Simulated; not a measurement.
Two G0W0 runs on NaTaO3 (Pnma).

```yaml
crystal:
  lattice:
    - [5.52120, 0.00000, 0.00000]
    - [0.00000, 7.78900, 0.00000]
    - [0.00000, 0.00000, 5.47680]
  atoms:
    - { symbol: Na, position: [0.51800, 0.25000, 0.00230] }
    - { symbol: Na, position: [0.48200, 0.75000, 0.99770] }
    - { symbol: Na, position: [0.98200, 0.75000, 0.50230] }
    - { symbol: Na, position: [0.01800, 0.25000, 0.49770] }
    - { symbol: Ta, position: [0.00000, 0.00000, 0.00000] }
    - { symbol: Ta, position: [0.00000, 0.50000, 0.00000] }
    - { symbol: Ta, position: [0.50000, 0.00000, 0.50000] }
    - { symbol: Ta, position: [0.50000, 0.50000, 0.50000] }
    - { symbol: O, position: [0.98990, 0.25000, 0.93840] }
    - { symbol: O, position: [0.01010, 0.75000, 0.06160] }
    - { symbol: O, position: [0.51010, 0.75000, 0.43840] }
    - { symbol: O, position: [0.48990, 0.25000, 0.56160] }
    - { symbol: O, position: [0.28450, 0.03100, 0.21430] }
    - { symbol: O, position: [0.71550, 0.53100, 0.78570] }
    - { symbol: O, position: [0.21550, 0.96900, 0.71430] }
    - { symbol: O, position: [0.78450, 0.46900, 0.28570] }
    - { symbol: O, position: [0.71550, 0.96900, 0.78570] }
    - { symbol: O, position: [0.28450, 0.46900, 0.21430] }
    - { symbol: O, position: [0.78450, 0.03100, 0.28570] }
    - { symbol: O, position: [0.21550, 0.53100, 0.71430] }
```

The cell and positions come from the Crystallography Open Database and are kept as given unless a step says otherwise. Spin-orbit coupling is left out unless a run names it.

The first (start LDA, 4×2×4 mesh, 703 empty bands, screening to 120 eV, hard PAW files; 1 × NVIDIA GB200 (shared by 2 runs) with 16 threads of Arm Neoverse V2, shared host) gave, on its mesh: starting gap 2.59 eV, G0W0 gap 4.04 eV, RPA ε∞ (mean) 5.34, 71 s.

**Question.** The second changes empty bands from 703 to 1512 and screening cutoff (eV) from 120.0 to 200.0. What does it give?

It gave: starting gap 2.59 eV, G0W0 gap 4.15 eV, RPA ε∞ (mean) 5.32, 2.9 min. The G0W0 gap moves by +0.11 eV, +0.00 eV from the start and +0.11 eV from the correction. Σc changes by −0.27 eV at the valence top and −0.16 eV at the conduction bottom, and Σx − Vxc between them by +0.00 eV.

Limits: not at the basis limit; no spin-orbit coupling; coarse k mesh.

[Paths, hosts, dates, memory and timing lines, banners, echoed tables and standing remarks are left out of the program output.]

[Logs are printed without paths, hosts, clocks, repeated set-up lines and the standing remarks that a program may print on its own settings, such as how far it seeks lower states.]

[Runs of the session that timed out or met a known fault of the program may be left out.]

[Cells called generated may have been cut or substituted from an entry of the Crystallography Open Database or the Materials Project.]

[Hosts, paths, dates, database ids (printed as entryN), source tags and the programs' standing remarks are cut or masked in the printed files.]
